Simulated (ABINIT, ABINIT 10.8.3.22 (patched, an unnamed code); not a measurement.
**Quasiparticle gap of TlBr (Pm-3m) in ABINIT**

How does a plane-wave GW calculation on TlBr (Pm-3m) run from the first input to the gap?

Method: PBE and many-body steps on it, plane waves, in ABINIT 10.8.3.22 (patched build).

## 1. Starting point

Symmetry: Pm-3m, No. 221, cubic system. Conventional cell: a = 3.980 Å, b = 3.980 Å, c = 3.980 Å, α = 90.00°, β = 90.00°, γ = 90.00°. Nearest to Tl lie 8 Br at 3.45 Å. Br has 8 Tl at 3.45 Å nearest. Farther neighbours and most contacts between anions are not listed.

The cell and positions come from the Crystallography Open Database and are kept as given unless a step says otherwise. Spin-orbit coupling is left out unless a step names it.

## 2. Ground state

This step: ABINIT 10.8.3.22 (patched build); DFT, PBE, plane waves, norm-conserving pseudopotentials.

The ground-state density comes first.

run.abi reads:

```
acell 3*1.0 Angstrom
rprim 
  3.980000000000 0.000000000000 0.000000000000
  0.000000000000 3.980000000000 0.000000000000
  0.000000000000 0.000000000000 3.980000000000
ntypat 2
znucl 81 35
natom 2
typat 1 2
xred 
  0.000000000000 0.000000000000 0.000000000000
  0.500000000000 0.500000000000 0.500000000000
pp_dirpath "pseudos"
pseudos "Tl.upf, Br.upf"
ecut 27
ngkpt 6 6 6
nshiftk 1
shiftk 0 0 0
kptopt 1
chksymbreak 0
nband 15
occopt 1
tolvrs 1e-10
nstep 60
prtwf 0
optforces 0
optstress 0
indata_prefix "in"
outdata_prefix "out"
tmpdata_prefix "tmp"
```

The run is started by

```bash
$ abinit run.abi > log
```

Numbers of over 12 decimals in the logs are rounded to 6 here.

The program printed:

```text
.Version 10.8.3.22 of ABINIT. v10.8.2 released Aug 2026.

 Symmetries : space group Pm -3 m (#221); Bravais cP (primitive cubic)
================================================================================
 Values of the parameters that define the memory need of the present run
     intxc =       0    ionmov =       0      iscf =       7    lmnmax =       6
     lnmax =       6     mgfft =      36  mpssoang =       3    mqgrid =    3001
     natom =       2  nloc_mem =       1    nspden =       1   nspinor =       1
    nsppol =       1      nsym =      48    n1xccc =    2501    ntypat =       2
    occopt =       1   xclevel =       2
-    mband =          15        mffmem =           1         mkmem =          20
       mpw =        2884          nfft =       46656          nkpt =          20
================================================================================
  Rough estimation (10% accuracy) of disk space for files :
================================================================================

--------------------------------------------------------------------------------
------------- Echo of variables that govern the present computation ------------
--------------------------------------------------------------------------------
 -outvars: echo values of preprocessed input variables --------
            acell      1.8897261259E+00  1.8897261259E+00  1.8897261259E+00 Bohr

      chksymbreak           0
             ecut      2.70000000E+01 Hartree
-          fftalg         112

              ixc     -101130
              kpt      0.00000000E+00  0.00000000E+00  0.00000000E+00
                       1.66666667E-01  0.00000000E+00  0.00000000E+00
                       3.33333333E-01  0.00000000E+00  0.00000000E+00
                       5.00000000E-01  0.00000000E+00  0.00000000E+00
                       1.66666667E-01  1.66666667E-01  0.00000000E+00
                       3.33333333E-01  1.66666667E-01  0.00000000E+00
                       5.00000000E-01  1.66666667E-01  0.00000000E+00
                       3.33333333E-01  3.33333333E-01  0.00000000E+00
                       5.00000000E-01  3.33333333E-01  0.00000000E+00
   [... 9 further rows ...]
                       5.00000000E-01  5.00000000E-01  3.33333333E-01
                       5.00000000E-01  5.00000000E-01  5.00000000E-01
         kptrlatt        6    0    0      0    6    0      0    0    6
          kptrlen      4.51266599E+01
P           mkmem          20
            natom           2
            nband          15
            ngfft          36      36      36
             nkpt          20
            nstep          60
             nsym          48
           ntypat           2
              occ      2.000000  2.000000  2.000000  2.000000  2.000000  2.000000
                       2.000000  2.000000  2.000000  2.000000  0.000000  0.000000
[...]
optforces           0
        optstress           0
            prtwf           0
            rprim      3.9800000000E+00  0.0000000000E+00  0.0000000000E+00
[...]
spgroup         221

           tolvrs      1.00000000E-10

             xred      0.0000000000E+00  0.0000000000E+00  0.0000000000E+00
[...]
znucl       81.00000   35.00000

================================================================================

 chkinp: Checking input parameters for consistency.

================================================================================
== DATASET  1 ==================================================================
-   mpi_nproc: 1, omp_nthreads: -1 (-1 if OMP is not activated)

--- !DatasetInfo
iteration_state: {dtset: 1, }
dimensions: {natom: 2, nkpt: 20, mband: 15, nsppol: 1, nspinor: 1, nspden: 1, mpw: 2884, }
cutoff_energies: {ecut:  27.0, pawecutdg:  -1.0, }
electrons: {nelect:   2.00000000E+01, charge:   0.00000000E+00, occopt:   1.00000000E+00, tsmear:   1.00000000E-02, }

 Real(R)+Recip(G) space primitive vectors, cartesian coordinates (Bohr,Bohr^-1):
 R(1)=  7.5211100  0.0000000  0.0000000  G(1)=  0.1329591  0.0000000  0.0000000
 R(2)=  0.0000000  7.5211100  0.0000000  G(2)=  0.0000000  0.1329591  0.0000000
 R(3)=  0.0000000  0.0000000  7.5211100  G(3)=  0.0000000  0.0000000  0.1329591
 Unit cell volume ucvol=  4.2544735E+02 bohr^3
 Angles (23,13,12)=  9.00000000E+01  9.00000000E+01  9.00000000E+01 degrees

 getcut: wavevector=  0.0000  0.0000  0.0000  ngfft=  36  36  36
         ecut(hartree)=     27.000   => boxcut(ratio)=   2.04632

--- Pseudopotential description ------------------------------------------------
- Tl Generated using ONCVPSP code by D. R. Hamann
- 81.00000  13.00000  171031                  znucl, zion, pspdat
12 -101130 2 -1 2032                          pspcod,pspxc,lmax,lloc,mmax
     nproj     2     2     2
  pspatm : epsatm=   37.39256818
         --- l  ekb(1:nproj) -->
[...]
pspatm: atomic psp has been read  and splines computed

- Br Generated using ONCVPSP code by D. R. Hamann
- 35.00000   7.00000  171031                  znucl, zion, pspdat
12 -101130 2 -1 1098                          pspcod,pspxc,lmax,lloc,mmax
     nproj     2     2     2
  pspatm : epsatm=   11.64859065
         --- l  ekb(1:nproj) -->
[...]
2    2.589748    0.385882
 pspatm: atomic psp has been read  and splines computed

   9.80823177E+02                                ecore*ucvol(ha*bohr**3)
--------------------------------------------------------------------------------

_setup2: Arith. and geom. avg. npw (full set) are    2849.171    2849.147

================================================================================

--- !BeginCycle
iteration_state: {dtset: 1, }
solver: {iscf: 7, nstep: 60, nline: 4, wfoptalg: 0, }
tolerances: {tolvrs: 1.00E-10, }

     iter   Etot(hartree)      deltaE(h)  residm     vres2
 ETOT  1  -76.456640798000    -7.646E+01 2.805E-01 7.378E+01
 ETOT  2  -76.598366884631    -1.417E-01 1.146E-02 8.675E+00
 ETOT  3  -76.601311766429    -2.945E-03 2.640E-03 2.864E-01
 ETOT  4  -76.601339898130    -2.813E-05 2.942E-03 2.818E-02
 ETOT  5  -76.601342932214    -3.034E-06 1.358E-03 1.153E-03
 ETOT  6  -76.601343338626    -4.064E-07 9.172E-04 7.535E-05
 ETOT  7  -76.601343353383    -1.476E-08 3.044E-04 6.304E-07
 ETOT  8  -76.601343353504    -1.209E-10 1.802E-04 2.865E-08
 ETOT  9  -76.601343353511    -7.134E-12 9.816E-05 3.040E-10
 ETOT 10  -76.601343353511     2.558E-13 7.309E-05 1.803E-12

 At SCF step   10       vres2   =  1.80E-12 < tolvrs=  1.00E-10 =>converged.

--- !ResultsGS
iteration_state: {dtset: 1, }
comment   : Summary of ground state results
lattice_vectors:
- [  7.5211100,   0.0000000,   0.0000000, ]
- [  0.0000000,   7.5211100,   0.0000000, ]
- [  0.0000000,   0.0000000,   7.5211100, ]
lattice_lengths: [   7.52111,    7.52111,    7.52111, ]
lattice_angles: [ 90.000,  90.000,  90.000, ] # degrees, (23, 13, 12)
lattice_volume:   4.2544735E+02
convergence: {deltae:  2.558E-13, res2:  1.803E-12, residm:  7.309E-05, diffor:  0.000E+00, }
etotal    :  -7.66013434E+01
entropy   :   0.00000000E+00
fermie    :   8.04876558E-02
cartesian_stress_tensor: null
pressure_GPa: null
xred      :
- [  0.0000E+00,   0.0000E+00,   0.0000E+00, Tl]
- [  5.0000E-01,   5.0000E-01,   5.0000E-01, Br]
cartesian_forces: null
force_length_stats: {min: null, max: null, mean: null, }

 Integrated electronic density in atomic spheres:
 ------------------------------------------------
 Atom  Sphere_radius  Integrated_density
    1        2.00000          9.44860203
    2        2.00000          4.24963989
================================================================================

 ----iterations are completed or convergence reached----

 Mean square residual over all n,k,spin=   45.575E-08; max=  73.094E-06
 reduced coordinates (array xred) for    2 atoms
       0.000000000000      0.000000000000      0.000000000000
       0.500000000000      0.500000000000      0.500000000000
 rms dE/dt=  0.0000E+00; max dE/dt=  0.0000E+00; dE/dt below (all hartree)
    1       0.000000000000      0.000000000000      0.000000000000
    2       0.000000000000      0.000000000000      0.000000000000

 cartesian coordinates (angstrom) at end:
    1      0.000000     0.000000     0.000000
    2      1.990000     1.990000     1.990000
 length scales=  1.889726125908  1.889726125908  1.889726125908 bohr
              =  1.000000000000  1.000000000000  1.000000000000 angstroms
 prteigrs : about to open file out_EIG
 Fermi (or HOMO) energy (hartree) =   0.08049   Average Vxc (hartree)=  -0.33853
 Eigenvalues (hartree) for nkpt=  20  k points:
 kpt#   1, nband= 15, wtk=  0.00463, kpt=  0.0000  0.0000  0.0000 (reduced coord)
  -0.42420   -0.29061   -0.29061   -0.28411   -0.28411   -0.28411   -0.09038    0.03280
   0.03280    0.03280    0.33848    0.33848    0.34607    0.34607    0.34607
 prteigrs : prtvol=0 or 1, do not print more k-points.

--- !EnergyTerms
iteration_state     : {dtset: 1, }
comment             : Components of total free energy in Hartree
kinetic             :  3.58163120557547E+01
hartree             :  1.40299657605994E+01
xc                  : -2.43624494170998E+01
Ewald energy        : -5.08224982078209E+01
psp_core            :  2.30539263464795E+00
local_psp           : -4.51301396610093E+01
non_local_psp       : -8.43792651858310E+00
total_energy        : -7.66013433535110E+01
total_energy_eV     : -2.08442874095340E+03
band_energy         : -3.69832734949613E+00

== END DATASET(S) ==============================================================
================================================================================

 -outvars: echo values of variables after computation  --------
           etotal     -7.6601343354E+01
            nband          15
             nkpt          20
          spgroup         221
 [... the other variables as echoed above ...]

 Calculation completed.
```

It took 19 s on 1 MPI rank of Arm Neoverse V2, shared host; peak memory 0.08 GiB.

This step gave:

- total energy: -2084.4287 eV
- gap: 1.863 eV
- k of the valence top: 0.5, 0, 0
- k of the conduction bottom: 0.5, 0, 0
- least direct gap: 1.863 eV

The gap is direct, at (0.500, 0.000, 0.000).

[end of part 1 of 3]

[Paths, hosts, dates, memory and timing lines, banners, echoed tables and standing remarks are left out of the program output.]

[Logs are printed without paths, hosts, clocks, repeated set-up lines and the standing remarks that a program may print on its own settings, such as how far it seeks lower states.]

[Runs of the session that timed out or met a known fault of the program may be left out.]

[Hosts, paths, dates, database ids (printed as entryN), source tags and the programs' standing remarks are cut or masked in the printed files.]

[G0W0 gaps are taken among the corrected bands and points alone; a level outside them can change the order at an edge.]

[Where the unnamed code stands beside ABINIT at settings called matched, ABINIT's density can come from a denser mesh and the files from another edition; pairs whose starting gaps differed by over 0.03 eV were left out, so agreement reads better than it is.]
